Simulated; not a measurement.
# Charge state +1 of P_Si in SiC (F-43m), part 2 of 2

Aim: the structure, spin and electronic states of P_Si in SiC (F-43m) with charge +1. The model is a cell of 54 host atoms with 1 Si taken out and 1 P put in.

Plane-wave PAW DFT, r2SCAN; relaxation and single points of a defect supercell at fixed charge in a uniform background.

So far: The structure; Relaxation, r2SCAN.

**3. Single point**

Level of this step: plane-wave PAW DFT, r2SCAN; single point of a charged defect supercell on the structure relaxed with r2SCAN; PAW set soft_1.

This run also reports how far each state near the gap is spread.

qp1.point/input.yaml reads:

```yaml
crystal:
  checkpoint: "../qp1.relax.run"
  host: checkpoint
total_charge: 1
basis:
  ecutwfc: 500
  xc_grid: 2
hamiltonian:
  xc: r2scan
  pseudopotentials: { kind: paw, paw: { folder: soft_1 } }
kpoints:
  mp_grid: { grid: [2, 2, 2], shift: [0.5, 0.5, 0.5] }
scf:
  occupations: { method: fixed }
  max_iter: 60
output:
  forces: true
  eigenvalues: true
  charged_corrections:
    epsilon: 7.06
    static_epsilon: 10.43
    defect_position: [0.333333, 0.666667, 0.666667]
  eigenstates: { localisation: true }
  populations: true
  band_densities: [{ bands: [v1, v1] }, { bands: [c1, c1] }]
  write_density: true
  write_potential: true
  volumetric_format: npy
  elf: true
checkpoint:
  read: "../qp1.relax.run"
  write: "../qp1.point.run"
  compress: false
  write_wavefunctions: false
  write_every: 100000
```

Started as:

```bash
$ dft run input.yaml --threads 4 --pin off --max-ram 7536MiB --backend cpu --events-out ev --progress --plain --runs-dir out
```

Numbers of over 12 decimals in the logs are rounded to 6 here.

What it wrote:

```text
[...]
Warning: the atoms were moved onto the symmetric positions of the space group found under crystal.symmetry.tolerance 1.0e-5 (fractional; [...]
Warning: checkpoint.read: the run can stay near the saved state's solution: 38 site(s) moved relative to the saved geometry (max |Δs| = 5.726e-6 fractional); [...]
crystal.checkpoint: the structure is that of <dir>, a `relax` run, at its step 5: its result, under r2scan at a charge of 1 e; 54 atoms read, 0 with a starting moment; crystal.structure_sha256 for this input is
[...]
Crystal: 54 atoms, lattice volume = 558.142 Å³
Basis set: ecut = 500 eV, 14163 PW (Γ), exchange–correlation on 144×144×144 points (8 copies of the dense FFT grid, shifted against one another)
Bands: 162, of which v1, the nominal top of the filled ones, is band 108 counted from 1 (107 counted from 0)
Symmetry: 6 space group operations
[...]
k-points: 2 of 8 (time reversal used)
[...]
SCF iter   1: F=—  HF=-24195.904247 eV  |F-HF|=—  |Δ(HF+E_count)|=         —  Δρ=1.32e-6  dr2=1.09e-8  dr2_τ=5.67e-8  ethr=9.23e-8  ⟨swp⟩=4.0  Hψ=2159  notcnv=0  defer=104
eigensolver tolerance schedule: the retry pair's looser diagonalisation over-reported the residual by 18245.10 of it (diagonalisation noise at 1.19 of the residual, at the tolerance the schedule requests for it); [...]
[...]
SCF iter   2: F=—  HF=-24195.904016 eV  |F-HF|=—  |Δ(HF+E_count)|=   2.31e-4  Δρ=8.33e-7  dr2=4.55e-9  dr2_τ=7.62e-10  ethr=5.06e-12  ⟨swp⟩=25.0  Hψ=3785  notcnv=0
SCF iter   3: F=-24195.904016 eV  HF=-24195.904016 eV  |F-HF|=6.91e-10  |Δ(HF+E_count)|=  7.42e-10  Δρ=4.85e-7  dr2=1.46e-9  dr2_τ=5.85e-11  ethr=2.10e-12  ⟨swp⟩=5.0  Hψ=1590  notcnv=0
SCF 1 converged in 3 iterations: F = -24195.904016 eV  dr2 = 1.46e-9
[...]
SCF converged after 3 iterations
Free energy (F): -24195.904016 eV
[...]
Internal energy: -24195.904016 eV  (E = F + TS)
E sigma→0 (E₀):  -24195.904016 eV
Fermi energy:    9.289050 eV
[...]
--- Forces (eV/Å), atoms counted from 1 ---
  atom   1  Si     0.00069590     0.00006252     0.00006252
  atom   2  C     -0.00006130    -0.00007885    -0.00007885
  [... 15 atoms left out ...]
  atom  18  C      0.00026602    -0.00041449    -0.00041449
  [... 6 atoms left out ...]
  atom  25  Si    -0.00082291     0.00164196    -0.00165085
  [... 3 atoms left out ...]
  atom  29  Si    -0.00202256     0.00039726    -0.00202256
  atom  30  C     -0.00041449     0.00026602    -0.00041449
  [... 2 atoms left out ...]
  atom  33  Si    -0.00202256    -0.00202256     0.00039726
  atom  34  C     -0.00041449    -0.00041449     0.00026602
  atom  35  P      0.00019725     0.00019725     0.00019725
  atom  36  C     -0.00063871    -0.00063871    -0.00063871
  [... 10 atoms left out ...]
  atom  47  Si    -0.00165085     0.00164196    -0.00082291
  [... 3 atoms left out ...]
  atom  51  Si    -0.00165085    -0.00082291     0.00164196
  [... 3 atoms left out ...]
  max |Σ_I F_I| component: 3.28e-3 eV/Å
--- Charged-cell corrections in eV (Makov–Payne, q = +1.000 e, ε = 7.060 of the electrons, 10.430 with the ions) ---
[...]
E_corr1          = +0.357746  (monopole, q²α_M/2εL)
  F Makov-Payne    = n/a  (the rows are of the electrons' constant alone; dft place-levels tells what screens the charge)
[...]
--- Band table (eV) ---
[...]
--- Löwdin populations: 54 sites ---
  site symbol       q [e]
     0     Si      2.9337
     1      C      4.9631
  [... 15 atoms left out ...]
    17      C      4.9007
  [... 6 atoms left out ...]
    24     Si      2.9425
  [... 3 atoms left out ...]
    28     Si      2.9425
    29      C      4.9007
  [... 2 atoms left out ...]
    32     Si      2.9425
    33      C      4.9007
    34      P      3.7086
    35      C      4.9006
  [... 10 atoms left out ...]
    46     Si      2.9425
  [... 3 atoms left out ...]
    50     Si      2.9425
  [... 3 atoms left out ...]
  spilling = 0.010096 (of n_electrons = 216.000000)
--- Band densities, each state counted as filled ---
  window                                       electrons  max residual (eV)  cut levels
  bands: [v1, v1]                               2.000000             1.2e-9           1
  bands: [c1, c1]                               2.000000             1.5e-4           0
```

It took 24 s on 4 threads of Arm Neoverse V1, shared host; peak memory 1.6 GiB.

In the SCF lines HF is the Harris–Foulkes energy and dr2 the Hartree energy of the density residual, in eV; the loop may stop once dr2 is under the threshold and the program's other checks hold. Hψ counts applications of the Hamiltonian.

From eigenstates.tsv, first k-point; energies on the run's zero. The participation number counts the atoms that a state is spread over, of 54; bands count from 0.

| spin | band | energy (eV) | occupation | participation | largest share on | share |
| --- | --- | --- | --- | --- | --- | --- |
| both | 102 | 8.561 | 2.00 | 37.4 | C6 | 0.04 |
| both | 103 | 8.647 | 2.00 | 38.8 | C10 | 0.04 |
| both | 104 | 8.752 | 2.00 | 41.6 | C16 | 0.04 |
| both | 105 | 8.752 | 2.00 | 41.6 | C28 | 0.04 |
| both | 106 | 9.289 | 2.00 | 39.0 | C40 | 0.04 |
| both | 107 | 9.289 | 2.00 | 39.0 | C2 | 0.04 |
| both | 108 | 12.181 | 0.00 | 48.2 | P35 | 0.04 |
| both | 109 | 12.199 | 0.00 | 48.1 | P35 | 0.05 |
| both | 110 | 12.199 | 0.00 | 48.1 | P35 | 0.05 |
| both | 111 | 12.830 | 0.00 | 41.9 | P35 | 0.06 |
| both | 112 | 12.984 | 0.00 | 49.5 | Si51 | 0.03 |

Under r2SCAN at the first k-point of a 2×2×2 shifted mesh, the highest filled state is spread over 39 of 54 atoms, and the lowest empty one, 2.89 eV above it, is spread over 48 of 54 atoms.

Löwdin populations of the atoms near the centre, and their excess over far atoms of the same element, which can also hold differences between inequivalent host sites (the log counts sites from 0):

| atom | distance from the centre (Å) | electrons | excess |
| --- | --- | --- | --- |
| P35 | 0.01 | 3.709 | - |
| C30 | 1.82 | 4.901 | -0.059 |
| C34 | 1.83 | 4.901 | -0.059 |
| C18 | 1.83 | 4.901 | -0.059 |
| C36 | 1.84 | 4.901 | -0.059 |
| Si29 | 3.08 | 2.943 | 0.008 |
| Si47 | 3.08 | 2.943 | 0.008 |
| Si33 | 3.08 | 2.943 | 0.008 |

Smooth density of the highest filled band in the ac plane at fractional y = 0.667, through the centre, with atoms of Si and P within 0.45 Å of it.

Values in units of 1e-2 Å⁻³, 13 rows by 16 columns, each cell a mean:
```
0.2 0.1 0.1 0.1 0.1 0.2 0.1 0.0 0.1 0.1 0.2 0.3 0.1 0.1 0.1 0.1
0.5 0.7 0.2 0.0 0.1 0.4 0.7 0.3 0.1 0.0 0.3 0.9 0.7 0.2 0.0 0.1
0.2 1.0 0.9 0.3 0.1 0.2 0.8 1.1 0.4 0.1 0.1 0.6 1.4 0.8 0.2 0.0
0.0 0.1 0.5 0.5 0.2 0.0 0.1 0.7 0.8 0.4 0.1 0.1 0.4 0.9 0.6 0.1
0.1 0.1 0.1 0.1 0.1 0.1 0.1 0.1 0.2 0.2 0.1 0.1 0.1 0.2 0.2 0.1
0.7 0.6 0.2 0.0 0.0 0.3 0.4 0.2 0.0 0.0 0.3 0.8 0.5 0.1 0.0 0.1
0.6 1.5 0.9 0.2 0.0 0.2 0.6 0.8 0.3 0.1 0.2 0.9 1.5 0.6 0.1 0.1
0.1 0.6 1.4 0.9 0.2 0.0 0.2 0.9 0.8 0.3 0.1 0.2 0.9 1.4 0.7 0.1
0.1 0.1 0.3 0.5 0.3 0.1 0.0 0.1 0.3 0.2 0.1 0.0 0.1 0.4 0.5 0.2
0.5 0.3 0.1 0.1 0.1 0.3 0.4 0.1 0.0 0.0 0.2 0.4 0.2 0.1 0.1 0.1
0.7 1.3 0.6 0.1 0.1 0.4 1.0 0.7 0.2 0.0 0.2 0.8 0.9 0.3 0.1 0.1
0.2 1.0 1.6 0.7 0.1 0.1 0.6 1.4 1.0 0.3 0.1 0.3 1.2 1.1 0.4 0.1
0.0 0.1 0.7 0.8 0.4 0.1 0.1 0.4 0.8 0.6 0.1 0.0 0.2 0.6 0.5 0.1
```
Columns run along a (9.2 Å), rows up along c (9.2 Å). Atoms in or near the plane, at fractional coordinates: Si at (0.00, 0.00), Si at (0.00, 0.33), Si at (0.00, 0.67), Si at (0.33, 0.00), Si at (0.33, 0.33), P at (0.33, 0.67), Si at (0.67, 0.00), Si at (0.67, 0.33), Si at (0.67, 0.67).

Smooth density of the lowest empty band in the ac plane at fractional y = 0.667, through the centre, with atoms of Si and P within 0.45 Å of it.

Ten steps, logarithmic in the rise over the least value, from '_' (0.09 × 1e-2 Å⁻³) to '@' (2.58 × 1e-2 Å⁻³), each cell a mean:
```
----++******##**++::==++**********--..==++++****##**
++::++****######**----************++--==++******####
++----++**####****==::==**********++==--++++********
++====++**####**++======++++******++==--==++++******
++++++++****####**++++++++++++****++========++******
++++++++++++**####++++**++====++**==--======--==****
==::--====++++****++++++++==::--==--::==++==------==
..__::==++##%%%%++==****++++====--..::++****++++++--
::--++****##@@@@@@++####**********==--**####**####**
==::++######%%@@@@##**######**####++--++############
++::==**####%%%%%%##==**########****--==**########**
++----++**########++==++******##****==--++**********
==----==++**##**++====++++++******++==--==++++****++
==--------==++**++::--++++====++**++----========++++
::..--------::--::__--++++==--::----..::====--------
__..--==++++++==..::++++++++++++==....==++++++++==::
::--++++****##**++::++********##**==::++**********++
==::++******####**====**********##++--++##########**
++--==****######**++::==++********++====**########**
++====++**######**++----++++******++====++**######**
++====++++**####**++======++++**++++====++****####**
++------==++**##**++==========++++++======++++++****
--..::--------==++------====--::--------====------==
__::==++++++++==..__--====++++==::__..====++++++==::
```
Columns run along a (9.2 Å), rows up along c (9.2 Å). Atoms in or near the plane, at fractional coordinates: Si at (0.00, 0.00), Si at (0.00, 0.33), Si at (0.00, 0.67), Si at (0.33, 0.00), Si at (0.33, 0.33), P at (0.33, 0.67), Si at (0.67, 0.00), Si at (0.67, 0.33), Si at (0.67, 0.67).

Valence density in the ac plane at fractional y = 0.667, through the centre, with atoms of Si and P within 0.45 Å of it. It is the smooth field of the valence electrons, not physical close to the nuclei.

Ten even steps from '_' (0.86 × 1e-1 e/Å³) to '@' (9.82 × 1e-1 e/Å³), each cell a mean:
```
....::::....::::......::......::........::......::..
------..______..::----::..______..------::______..::
--++++--..______::++**==..______..--++**--..______..
--**##++::..____::==####==..____..::++##**--..____..
--**@@@@**--::::--++%%@@##==::....--++%%@@**--::....
==**@@@@%%##**==++##%%@@@@##==::::--++%%@@%%**==::::
::++**####%%%%++--**%%%%####**==..::==**####**++--..
__::========**++..::****======--..__..--==----==--__
....::::....--==--::====::....::......::::......::..
------..______::++####==::______::------::..____..::
==**++--..____..--**%%**::______..--++**==..______..
--**##++::..____::++%%%%==::____..--++##**--..____..
==##@@%%++--....::++%%@@%%++::....--++%%@@**--::..::
==**%%@@%%**--::::++##@@@@##++--::--**%%@@%%**==::::
::++**####**++::..--**********==..::==**####**++--..
__::====--====::__..--==--------..__..--==--====--__
....::::....::::......::......::......::::......::..
------..______..::----::..______..------::..____..::
==**++--..______::++**==::______..--++++==..______..
--**##++::..____::==####==::____..::++##**--..____..
==##@@%%++--....::==##@@##==::....--++%%@@**--::..::
==**@@@@%%**--::::++##@@@@##++--::--**%%@@%%**==::::
::++######**++::..--**######**==..::==**####**++--..
__::====--====::__..--==----==--..__..--==----==--__
```
Columns run along a (9.2 Å), rows up along c (9.2 Å). Atoms in or near the plane, at fractional coordinates: Si at (0.00, 0.00), Si at (0.00, 0.33), Si at (0.00, 0.67), Si at (0.33, 0.00), Si at (0.33, 0.33), P at (0.33, 0.67), Si at (0.67, 0.00), Si at (0.67, 0.33), Si at (0.67, 0.67).

From the caveats of place-levels on the r2SCAN run of this state at a 2×2×2 shifted mesh, each cut to its opening words:

- charge +1: it parts from the run at its places by a charge that spreads by about 2.9 Å along one vector (1.3 Å or more is wide), by its potential at epsilon 7.06, taken [...]
- charge +1: its alignment with the host at atomic sites is doubtful: the mean over the far sites moves by -0.1389 eV from their farther parts to their nearer, more than [...]

**4. What came out**

```yaml
charge: +1
total_moment: none, the run has no spin polarisation
energy_gained_in_the_first_finished_relaxation_of_this_state_as_set_up: 2.20 eV, from the randomly displaced start
largest_displacement_from_the_ideal_sites: 0.06 Å
neighbours_of_p35: C 1.83, C 1.83, C 1.83, C 1.83, Si 3.09, Si 3.09, Si 3.09, Si 3.09, Si 3.09, Si 3.09, Si 3.09, Si 3.09, Si 3.09, Si 3.09 Å
move_of_p35_off_its_site: 0.00 Å
highest_filled_state_at_the_first_k_point: spread over 39 of 54 atoms
lowest_empty_state_at_the_first_k_point: 2.89 eV above it, spread over 48 of 54 atoms
```

At charge +1 the cell relaxes by 2.20 eV from its start (a figure that depends in part on that start) in its first finished relaxation; after the last one (r2SCAN) atoms stand up to 0.06 Å from the ideal sites; at the first k-point the highest filled state is spread over 39 of 54 atoms and the lowest empty one lies 2.89 eV above it. place-levels (r2SCAN) holds charge +1 at 0 μB, and puts (+1/0) at 1.76 eV (with band filling) (no change of the lowest state) above the valence top, with a gap of 1.71 eV. The energy fell by 2.199 eV from the randomly displaced start; against the sites as typed, C34 ends farthest off, by 0.06 Å, once the mean shift is taken out. Against a neutral run at the same places, place-levels reads the difference in charge as wide (2.87 Å where it is widest against the cell, wide from 1.31 Å); the carrier so read can be that of either run. Keep in mind: r2SCAN makes the gap too small and tends to spread out bound carriers.

[Logs are printed without paths, hosts, clocks, repeated set-up lines and the standing remarks that a program may print on its own settings, such as how far it seeks lower states.]

[Hosts, paths, dates, database ids (printed as entryN), source tags and the programs' standing remarks are cut or masked in the printed files.]

[A defect's name tells the site on which it was built; relaxed atoms can leave that site.]

[For some hosts the program warned that the k-mesh of the response run may be too coarse for force constants and the static dielectric constant; such warnings are not shown here.]
